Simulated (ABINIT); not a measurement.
# Quasiparticle gap of WO3 (Pm-3m) in ABINIT

Aim: the G0W0 gap of WO3 (Pm-3m) on PBEsol, step by step.

Main program and level: ABINIT 10.8.3; PBEsol and many-body steps on it, plane waves.

Report form: the programs' logs are mostly left out.

## 1. The structure

Symmetry: Pm-3m, No. 221, cubic system. Conventional cell: a = 3.806 Å, b = 3.806 Å, c = 3.806 Å, α = 90.00°, β = 90.00°, γ = 90.00°. Nearest to W lie 6 O at 1.90 Å. O has 2 W at 1.90 Å nearest. Farther neighbours and most contacts between anions are not listed.

The cell and positions are those that the Materials Project relaxed with its own functionals (PBE, PBE+U or r2SCAN), kept fixed. Spin-orbit coupling is left out unless a step names it.

## 2. Ground state

This step: ABINIT 10.8.3; DFT, PBEsol, plane waves, norm-conserving pseudopotentials.

The ground-state density comes first.

run.abi reads:

```
acell 3*1.0 Angstrom
rprim 
  3.806204750000 0.000000000000 0.000000000000
  0.000000000000 3.806204750000 0.000000000000
  0.000000000000 0.000000000000 3.806204750000
ntypat 2
znucl 74 8
natom 4
typat 1 2 2 2
xred 
  0.000000000000 0.000000000000 0.000000000000
  0.000000000000 0.000000000000 0.500000000000
  0.000000000000 0.500000000000 0.000000000000
  0.500000000000 0.000000000000 0.000000000000
pp_dirpath "pseudos"
pseudos "W.upf, O.upf"
ecut 36
ngkpt 6 6 6
nshiftk 1
shiftk 0 0 0
kptopt 1
chksymbreak 0
nband 22
occopt 1
tolvrs 1e-10
nstep 60
prtwf 0
optforces 0
optstress 0
indata_prefix "in"
outdata_prefix "out"
tmpdata_prefix "tmp"
```

Launch:

```
$ OMP_NUM_THREADS=1 mpirun -n 4 abinit run.abi > log
```

The job ended after 21 s (4 MPI ranks of Arm Neoverse V1, shared host; peak memory 0.3 GiB).

Numbers from this step:

```yaml
total_energy: -3411.2547 eV
gap: 0.5856 eV
k_of_the_valence_top: 0.5, 0.5, 0.5
k_of_the_conduction_bottom: 0, 0, 0
least_direct_gap: 1.637 eV
```

The gap is indirect, with the least direct gap 1.05 eV higher.

## 3. Bands along the symmetry lines

The cheap functional maps the bands first; the places of the edges decide which points the dearer methods must see.

run.abi reads:

```
acell 3*1.0 Angstrom
rprim 
  3.806204750000 0.000000000000 0.000000000000
  0.000000000000 3.806204750000 0.000000000000
  0.000000000000 0.000000000000 3.806204750000
ntypat 2
znucl 74 8
natom 4
typat 1 2 2 2
xred 
  0.000000000000 0.000000000000 0.000000000000
  0.000000000000 0.000000000000 0.500000000000
  0.000000000000 0.500000000000 0.000000000000
  0.500000000000 0.000000000000 0.000000000000
pp_dirpath "pseudos"
pseudos "W.upf, O.upf"
ecut 36
iscf -2
irdden 1
kptopt 0
nkpt 50
kpt 
  0.00000000 0.00000000 0.00000000
  0.00000000 0.06250000 0.00000000
  0.00000000 0.12500000 0.00000000
  0.00000000 0.18750000 0.00000000
  0.00000000 0.25000000 0.00000000
  0.00000000 0.31250000 0.00000000
  0.00000000 0.37500000 0.00000000
  0.00000000 0.43750000 0.00000000
  0.00000000 0.50000000 0.00000000
  0.06250000 0.50000000 0.00000000
  0.12500000 0.50000000 0.00000000
  0.18750000 0.50000000 0.00000000
  0.25000000 0.50000000 0.00000000
  0.31250000 0.50000000 0.00000000
  0.37500000 0.50000000 0.00000000
  0.43750000 0.50000000 0.00000000
  0.50000000 0.50000000 0.00000000
  0.43750000 0.43750000 0.00000000
  0.37500000 0.37500000 0.00000000
  0.31250000 0.31250000 0.00000000
  0.25000000 0.25000000 0.00000000
  0.18750000 0.18750000 0.00000000
  0.12500000 0.12500000 0.00000000
  0.06250000 0.06250000 0.00000000
  0.00000000 0.00000000 0.00000000
  0.06250000 0.06250000 0.06250000
  0.12500000 0.12500000 0.12500000
  0.18750000 0.18750000 0.18750000
  0.25000000 0.25000000 0.25000000
  0.31250000 0.31250000 0.31250000
  0.37500000 0.37500000 0.37500000
  0.43750000 0.43750000 0.43750000
  0.50000000 0.50000000 0.50000000
  0.43750000 0.50000000 0.43750000
  0.37500000 0.50000000 0.37500000
  0.31250000 0.50000000 0.31250000
  0.25000000 0.50000000 0.25000000
  0.18750000 0.50000000 0.18750000
  0.12500000 0.50000000 0.12500000
  0.06250000 0.50000000 0.06250000
  0.00000000 0.50000000 0.00000000
  0.50000000 0.50000000 0.50000000
  0.50000000 0.50000000 0.43750000
  0.50000000 0.50000000 0.37500000
  0.50000000 0.50000000 0.31250000
  0.50000000 0.50000000 0.25000000
  0.50000000 0.50000000 0.18750000
  0.50000000 0.50000000 0.12500000
  0.50000000 0.50000000 0.06250000
  0.50000000 0.50000000 0.00000000
istwfk *1
nband 27
nbdbuf 6
tolwfr 1e-07
nstep 50
prtwf 0
prtvol 0
indata_prefix "in"
outdata_prefix "out"
tmpdata_prefix "tmp"
```

The job ended after 25 s (4 MPI ranks; peak memory 0.32 GiB).

Numbers from this step:

| Quantity | Value |
| --- | --- |
| gap | 0.5856 eV |
| k of the valence top | 0.5, 0.5, 0.5 |
| k of the conduction bottom | 0, 0, 0 |
| least direct gap | 1.637 eV |

The gap is 0.586 eV, as in the run before at this level.

The electronic bands at the labelled points (eV, zero at the top of the highest filled band):

```
    point  band 13  band 14  band 15  band 16  band 17  band 18  band 19  band 20
        Γ    -1.18    -1.05    -1.05    -1.05     0.59     0.59     0.59     5.62
  halfway    -2.07    -1.33    -1.08    -1.08     0.61     2.60     2.60     5.63
        X    -2.46    -1.47    -1.07    -1.07     0.64     4.10     4.10     5.63
  halfway    -2.05    -1.99    -1.67    -0.58     2.63     4.11     4.63     6.78
        M    -2.25    -1.91    -1.91    -0.01     4.12     4.12     5.49     7.08
  halfway    -1.94    -1.75    -1.69    -0.75     2.53     2.70     3.47     6.59
        Γ    -1.18    -1.05    -1.05    -1.05     0.59     0.59     0.59     5.62
  halfway    -3.98    -0.91    -0.91    -0.62     3.30     3.58     3.58     9.21
        R    -5.41     0.00     0.00     0.00     5.51     5.51     5.51     9.14
  halfway    -3.97    -0.81    -0.79    -0.47     3.50     4.57     4.72     9.28
        X    -2.46    -1.47    -1.07    -1.07     0.64     4.10     4.10     5.63
jump to R    -5.41     0.00     0.00     0.00     5.51     5.51     5.51     9.14
  halfway    -4.74    -0.62    -0.62    -0.01     4.66     4.66     5.50     9.84
        M    -2.25    -1.91    -1.91    -0.01     4.12     4.12     5.49     7.08
```

## 4. Empty states on the mesh, 4×4×4 mesh, 1025 bands

The sums over transitions need many empty states on a uniform mesh; this step solves for them.

run.abi reads:

```
acell 3*1.0 Angstrom
rprim 
  3.806204750000 0.000000000000 0.000000000000
  0.000000000000 3.806204750000 0.000000000000
  0.000000000000 0.000000000000 3.806204750000
ntypat 2
znucl 74 8
natom 4
typat 1 2 2 2
xred 
  0.000000000000 0.000000000000 0.000000000000
  0.000000000000 0.000000000000 0.500000000000
  0.000000000000 0.500000000000 0.000000000000
  0.500000000000 0.000000000000 0.000000000000
pp_dirpath "pseudos"
pseudos "W.upf, O.upf"
ecut 36
ngkpt 4 4 4
nshiftk 1
shiftk 0 0 0
kptopt 1
chksymbreak 0
irdden 1
istwfk *1
nband 1025
prtvol 0
optdriver 6
gwr_task "HDIAGO"
paral_kgb 0
occopt 1
indata_prefix "in"
outdata_prefix "out"
tmpdata_prefix "tmp"
```

It took 2.4 min on 4 MPI ranks; peak memory 3.6 GiB.

Numbers from this step:

```
gap                                                           : 0.5854 eV
k of the valence top                                          : 0.5, 0.5, 0.5
k of the conduction bottom                                    : 0, 0, 0
least direct gap                                              : 1.637 eV
k points computed                                             : 10
lowest point of the top converged band, above the valence top : 386.8551 eV
```

On this mesh the gap is 0.585 eV.

## 5. Screening, 4×4×4 mesh, 706 bands, screening to 390.5 eV

The RPA dielectric matrix is built and inverted for each q.

This step: RPA screening on PBEsol, plane waves, norm-conserving pseudopotentials.

Edit run.abi of step 4 so:

```diff
@@ -22,10 +22,11 @@
 chksymbreak 0
-irdden 1
 istwfk *1
-nband 1025
-prtvol 0
-optdriver 6
-gwr_task "HDIAGO"
-paral_kgb 0
 occopt 1
+irdwfk 1
+optdriver 3
+nband 706
+ecuteps 14.35
+inclvkb 2
+awtr 1
+symchi 1
 indata_prefix "in"
```

The job ended after 35 min (4 MPI ranks; peak memory 5.1 GiB; 2.3 h of CPU time).

Numbers from this step:

| Item | Value |
| --- | --- |
| ε∞ with local fields, on this mesh, along the program's q direction | 15.70 |
| the same without local fields | 16.43 |
| plasma frequency | 28.29 eV |
| plane waves in the screening matrix | 949 |

Local fields lower ε∞ by 4 %. On a Γ-centred mesh this coarse the value itself is usually too large, while a short band sum pulls it down.

## 6. Self-energy, 4×4×4 mesh, 706 bands, screening to 390.5 eV

The self-energy is evaluated for the states that the input lists, and the levels follow from it, in one-shot runs by the linearised quasiparticle equation.

This step: G0W0 on PBEsol, plane waves, norm-conserving pseudopotentials.

Edit run.abi of step 5 so:

```diff
@@ -25,8 +25,21 @@
 irdwfk 1
-optdriver 3
+optdriver 4
 nband 706
+gwcalctyp 0
+ecutsigx 36
+symsigma 1
+nkptgw 4
+kptgw 
+  0.5000000000 0.5000000000 0.5000000000
+  0.0000000000 0.0000000000 0.0000000000
+  0.5000000000 0.0000000000 0.0000000000
+  0.5000000000 0.5000000000 0.0000000000
+bdgw 
+  14 19
+  14 19
+  15 19
+  14 18
 ecuteps 14.35
-inclvkb 2
-awtr 1
-symchi 1
+irdscr 1
+ppmodel 1
 indata_prefix "in"
```

Run time: 36 min. Hardware: 4 MPI ranks; peak memory 6.6 GiB; 2.4 h of CPU time.

Numbers from this step:

```yaml
g0w0_gap_on_the_mesh: 1.355 eV
starting_gap_on_the_mesh: 0.5854 eV
k_of_the_valence_top: 0.5, 0.5, 0.5
k_of_the_conduction_bottom: 0, 0, 0
z_at_the_valence_top: 0.738
z_at_the_conduction_bottom: 0.8
least_direct_g0w0_gap_on_the_computed_points: 2.515 eV
```

The gap on the mesh goes from 0.59 eV to 1.35 eV, a correction of +0.77 eV.

Limits: finite bands, cutoff and mesh; no spin-orbit coupling; coarse k mesh. v1 is the top filled band, c1 the lowest empty one. Levels before and after the correction, in eV, zero at the valence-band top of each column:

```
           conduction bottom  valence top
Kohn-Sham               0.59         0.00
     G0W0               1.35         0.00
```

```
                         level  energy (eV)
Kohn-Sham  (0.5 0.5 0.5) v3-v1        0.000
Kohn-Sham  (0.5 0.5 0.5) c1-c3        5.511
Kohn-Sham              Γ v3-v1       -1.052
Kohn-Sham              Γ c1-c3        0.585
     G0W0  (0.5 0.5 0.5) v3-v1        0.000
     G0W0  (0.5 0.5 0.5) c1-c3        6.487
     G0W0              Γ v3-v1       -1.160
     G0W0              Γ c1-c3        1.355
```

## 7. Where the time went

Times are wall times on 4 MPI ranks of Arm Neoverse V1, shared host, good to a factor of about two.

```
                          step     time  share  memory (GiB)
                  ground state     21 s    0 %           0.3
bands along the symmetry lines     25 s    1 %          0.32
      empty states on the mesh  2.4 min    3 %           3.6
                     screening   35 min   47 %           5.1
                   self-energy   36 min   49 %           6.6
```

## 8. Outcome

```yaml
pbesol_gap: 0.59 eV, indirect
g0w0_gap_on_the_mesh: 1.35 eV
gw_settings: 4×4×4 mesh, 706 bands, screening to 390.5 eV, Godby-Needs plasmon pole
known_limits: not at the basis limit; no spin-orbit coupling; coarse k mesh
```

G0W0 moves the gap on the mesh from 0.59 eV to 1.35 eV (+0.77 eV), with Z of 0.74 and 0.80 at the edges. Local fields lower the RPA ε∞ on this mesh from 16.43 to 15.70; a Γ-centred mesh this coarse tends to raise both, most where the direct gap is narrow, while a short band sum lowers them. Bands and cutoff are finite, so the gap is not at the basis limit. The miss can reach some tenths of an eV and take either sign; the mesh is an error of its own. The 4×4×4 mesh is coarse for this cell, which bears on the long-range parts of exchange and screening. The many-body steps are scalar-relativistic: spin-orbit coupling is not in them.

[Paths, hosts, dates, memory and timing lines, banners, echoed tables and standing remarks are left out of the program output.]

[Logs are printed without paths, hosts, clocks, repeated set-up lines and the standing remarks that a program may print on its own settings, such as how far it seeks lower states.]

[Runs of the session that timed out or met a known fault of the program may be left out.]

[Hosts, paths, dates, database ids (printed as entryN), source tags and the programs' standing remarks are cut or masked in the printed files.]

[G0W0 gaps are taken among the corrected bands and points alone; a level outside them can change the order at an edge.]

[Where the unnamed code stands beside ABINIT at settings called matched, ABINIT's density can come from a denser mesh and the files from another edition; pairs whose starting gaps differed by over 0.03 eV were left out, so agreement reads better than it is.]
